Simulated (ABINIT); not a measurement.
Two runs on ZrSe2 (P-3m1).

```
Zr Se
1.0
     3.76600    0.00000    0.00000
    -1.88300    3.26145    0.00000
     0.00000    0.00000    6.15000
Zr Se
1 2
Direct
  0.00000 0.00000 0.00000
  0.66667 0.33333 0.74195
  0.33333 0.66667 0.25805
```

 The runs that relaxed it are not among those shown.

The first (ABINIT, G0W0 on PBE, norm-conserving files, 3×3×2 mesh, 227 bands, screening to 163.3 eV, Godby-Needs plasmon pole) moved the gap on the mesh from 0.47 eV to 1.04 eV.

**Question.** What gap does the second give (ABINIT, evGW0 on PBE, norm-conserving files, 3×3×2 mesh, 227 bands, screening to 163.3 eV, Godby-Needs plasmon pole, carried to self-consistency)?

1.13 eV, that is +0.09 eV from the first. Updating the levels in G widens the gap a little.

A denser mesh or path gives a starting gap of 0.19 eV: the GW mesh misses a band edge, so its gaps are not the fundamental one.

The 3×3×2 mesh is coarse for this cell, which bears on the long-range parts of exchange and screening.

Wall times in the study that this comes from, which may hold more runs than are used here (ABINIT, PBE, ZrSe2, 3 atoms, cutoff 48 Ha), all on 8 MPI ranks of Arm Neoverse N1, shared host:

| run | k-mesh | bands | screening cutoff | frequencies | runs | wall time |
| --- | --- | --- | --- | --- | --- | --- |
| SCF | 6×6×4 | – | – | – | 1 | 91 s |
| states at fixed density | 3×3×2 | 249 | – | – | 1 | 3.8 min |
| screening | 3×3×2 | 227 | 6 Ha | plasmon pole | 1 | 2.9 min |
| G0W0 self-energy | 3×3×2 | 227 | 6 Ha | plasmon pole | 1 | 38 s |
| evGW0 self-energy, one cycle | 3×3×2 | 227 | 6 Ha | plasmon pole | 3 | 3.7 to 3.9 min each |

Each time is that of one step. Some steps read the files of earlier runs, which need not all be listed here.

[Paths, hosts, dates, memory and timing lines, banners, echoed tables and standing remarks are left out of the program output.]

[Logs are printed without paths, hosts, clocks, repeated set-up lines and the standing remarks that a program may print on its own settings, such as how far it seeks lower states.]

[Runs of the session that timed out or met a known fault of the program may be left out.]

[Hosts, paths, dates, database ids (printed as entryN), source tags and the programs' standing remarks are cut or masked in the printed files.]

[G0W0 gaps are taken among the corrected bands and points alone; a level outside them can change the order at an edge.]

[Where the unnamed code stands beside ABINIT at settings called matched, ABINIT's density can come from a denser mesh and the files from another edition; pairs whose starting gaps differed by over 0.03 eV were left out, so agreement reads better than it is.]
